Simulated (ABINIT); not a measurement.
# Ca2Sn (Fm-3m): G0W0 with ABINIT, start to end

Wanted: ground state, empty states, screening and self-energy for Ca2Sn (Fm-3m).

Main program and level: ABINIT 10.8.3; PBEsol and many-body steps on it, plane waves.

Report form: the programs' logs are mostly left out.

## 1. The starting structure

The structure is cubic, space group Fm-3m (No. 225). Conventional cell: a = 7.561 Å, b = 7.561 Å, c = 7.561 Å, α = 90.00°, β = 90.00°, γ = 90.00°. Nearest to Ca lie 4 Sn at 3.27 Å. Nearest to Sn lie 8 Ca at 3.27 Å. Farther neighbours are not listed.

The cell and positions are those that the Materials Project relaxed with its own functionals (PBE, PBE+U or r2SCAN), kept fixed.

## 2. Ground state

This step: ABINIT 10.8.3; DFT, PBEsol, plane waves, norm-conserving pseudopotentials.

The ground-state density comes first.

The input, run.abi:

```
acell 3*1.0 Angstrom
rprim 
  0.000000000000 3.780530860000 3.780530860000
  3.780530860000 0.000000000000 3.780530860000
  3.780530860000 3.780530860000 -0.000000000000
ntypat 2
znucl 20 50
natom 3
typat 1 1 2
xred 
  0.750000000000 0.750000000000 0.750000000000
  0.250000000000 0.250000000000 0.250000000000
  0.000000000000 0.000000000000 0.000000000000
pp_dirpath "pseudos"
pseudos "Ca.upf, Sn.upf"
ecut 38
ngkpt 6 6 6
nshiftk 1
shiftk 0 0 0
kptopt 1
chksymbreak 0
nband 26
occopt 1
tolvrs 1e-10
nstep 60
prtwf 0
optforces 0
optstress 0
indata_prefix "in"
outdata_prefix "out"
tmpdata_prefix "tmp"
```

Started as:

```sh
> OMP_NUM_THREADS=1 mpirun -n 4 abinit run.abi > log
```

Elapsed: 1.7 min, on 4 MPI ranks of AMD EPYC 7571, shared host; peak memory 0.57 GiB.

This step gave:

- total energy: -8130.0968 eV
- gap: 0.6338 eV
- k of the valence top: 0.5, 0, 0
- k of the conduction bottom: 0.5, 0.5, 0
- least direct gap: 0.6977 eV

The gap is indirect, with the least direct gap 0.06 eV higher.

## 3. Empty states on the mesh, 2×2×2 mesh, 71 bands

The sums over transitions need many empty states on a uniform mesh; this step solves for them.

run.abi, as its differences from that of step 2:

```diff
@@ -16,3 +16,3 @@
 ecut 38
-ngkpt 6 6 6
+ngkpt 2 2 2
 nshiftk 1
@@ -21,9 +21,10 @@
 chksymbreak 0
-nband 26
-occopt 1
-tolvrs 1e-10
+iscf -2
+irdden 1
+istwfk *1
+nband 71
+nbdbuf 6
+tolwfr 1e-09
 nstep 60
-prtwf 0
-optforces 0
-optstress 0
+prtvol 0
 indata_prefix "in"
```

Elapsed: 53 s, on 4 MPI ranks; peak memory 0.38 GiB; 3.5 min of CPU time.

This step gave:

```yaml
gap: 0.6338 eV
k_of_the_valence_top: 0.5, 0, 0
k_of_the_conduction_bottom: 0.5, 0.5, 0
least_direct_gap: 0.6977 eV
k_points_computed: 3
lowest_point_of_the_top_converged_band_above_the_valence_top: 23.15 eV
```

On this mesh the gap is 0.634 eV.

## 4. Screening, 2×2×2 mesh, 65 bands, screening to 87.1 eV

The RPA dielectric matrix is built and inverted for each q.

This step: RPA screening on PBEsol, plane waves, norm-conserving pseudopotentials.

run.abi, as its differences from that of step 3:

```diff
@@ -21,10 +21,11 @@
 chksymbreak 0
-iscf -2
-irdden 1
 istwfk *1
-nband 71
-nbdbuf 6
-tolwfr 1e-09
-nstep 60
-prtvol 0
+occopt 1
+irdwfk 1
+optdriver 3
+nband 65
+ecuteps 3.2
+inclvkb 2
+awtr 1
+symchi 1
 indata_prefix "in"
```

The job ended after 24 s (4 MPI ranks; peak memory 0.92 GiB; 95 s of CPU time).

Numbers from this step:

```yaml
eps_infinity_with_local_fields_on_this_mesh_along_the_program_s_q_direction: 46.05
the_same_without_local_fields: 59.50
plasma_frequency: 23.15 eV
plane_waves_in_the_screening_matrix: 181
```

Local fields lower ε∞ by 23 %. On a Γ-centred mesh this coarse the value itself is usually too large, while a short band sum pulls it down.

## 5. Self-energy, 2×2×2 mesh, 65 bands, screening to 87.1 eV

The self-energy is evaluated for the states that the input lists, and the levels follow from it, in one-shot runs by the linearised quasiparticle equation.

This step: G0W0 on PBEsol, plane waves, norm-conserving pseudopotentials.

run.abi, as its differences from that of step 4:

```diff
@@ -24,8 +24,19 @@
 irdwfk 1
-optdriver 3
+optdriver 4
 nband 65
+gwcalctyp 0
+ecutsigx 38
+symsigma 1
+nkptgw 3
+kptgw 
+  0.5000000000 0.0000000000 0.0000000000
+  0.5000000000 0.5000000000 0.0000000000
+  0.0000000000 0.0000000000 0.0000000000
+bdgw 
+  20 23
+  20 23
+  19 24
 ecuteps 3.2
-inclvkb 2
-awtr 1
-symchi 1
+irdscr 1
+ppmodel 1
 indata_prefix "in"
```

The job ended after 19 s (4 MPI ranks; peak memory 1.2 GiB).

Numbers from this step:

* G0W0 gap on the points computed: 0.7700 eV
* starting gap on the mesh: 0.6338 eV
* k of the valence top: 0.5, 0, 0
* k of the conduction bottom: 0.5, 0.5, 0
* Z at the valence top: 0.773
* Z at the conduction bottom: 0.785
* least direct G0W0 gap on the computed points: 1.043 eV

The gap on the mesh goes from 0.63 eV to 0.77 eV, a correction of +0.14 eV.

Limits: finite bands, cutoff and mesh; no spin-orbit coupling; coarse k mesh. v1 is the top filled band, c1 the lowest empty one. Levels before and after the correction, in eV, zero at the valence-band top of each column:

```tsv
	conduction bottom	valence top
Kohn-Sham	0.63	0.00
G0W0	0.77	0.00
```

```tsv
	level	energy (eV)
Kohn-Sham	(0.5 0 0) v2-v1	0.000
Kohn-Sham	(0.5 0 0) c1-c2	2.302
Kohn-Sham	(0.5 0.5 0) v2-v1	-0.064
Kohn-Sham	(0.5 0.5 0) c1	0.634
Kohn-Sham	(0.5 0.5 0) c2	1.518
G0W0	(0.5 0 0) v2-v1	0.000
G0W0	(0.5 0 0) c1-c2	2.991
G0W0	(0.5 0.5 0) v2-v1	-0.273
G0W0	(0.5 0.5 0) c1	0.770
G0W0	(0.5 0.5 0) c2	2.110
```

## 6. Where the time went

Times are wall times on 4 MPI ranks of AMD EPYC 7571, shared host, good to a factor of about two.

```tsv
step	time	share	memory (GiB)
ground state	1.7 min	52 %	0.57
empty states on the mesh	53 s	27 %	0.38
screening	24 s	12 %	0.92
self-energy	19 s	9 %	1.2
```

## 7. Summary of results

* PBEsol gap: 0.63 eV, indirect
* G0W0 gap on the mesh: 0.77 eV
* GW settings: 2×2×2 mesh, 65 bands, screening to 87.1 eV, Godby-Needs plasmon pole
* known limits: not at the basis limit; mesh may overstate the screening; no spin-orbit coupling; coarse k mesh

In words: G0W0 moves the gap on the mesh from 0.63 eV to 0.77 eV (+0.14 eV), with Z of 0.77 and 0.79 at the edges. Local fields lower the RPA ε∞ on this mesh from 59.50 to 46.05; a Γ-centred mesh this coarse tends to raise both, most where the direct gap is narrow, while a short band sum lowers them. The dearest step here is «ground state». Bands and cutoff are finite, so the gap is not at the basis limit. The miss can reach some tenths of an eV and take either sign; the mesh is an error of its own. The 2×2×2 mesh is coarse for this cell, which bears on the long-range parts of exchange and screening. The RPA ε∞ on this mesh reaches over 25; with a narrow direct gap a coarse mesh can overstate it, and the correction is then too small. The many-body steps are scalar-relativistic: spin-orbit coupling is not in them.

[Paths, hosts, dates, memory and timing lines, banners, echoed tables and standing remarks are left out of the program output.]

[Logs are printed without paths, hosts, clocks, repeated set-up lines and the standing remarks that a program may print on its own settings, such as how far it seeks lower states.]

[Runs of the session that timed out or met a known fault of the program may be left out.]

[Hosts, paths, dates, database ids (printed as entryN), source tags and the programs' standing remarks are cut or masked in the printed files.]

[G0W0 gaps are taken among the corrected bands and points alone; a level outside them can change the order at an edge.]

[Where the unnamed code stands beside ABINIT at settings called matched, ABINIT's density can come from a denser mesh and the files from another edition; pairs whose starting gaps differed by over 0.03 eV were left out, so agreement reads better than it is.]
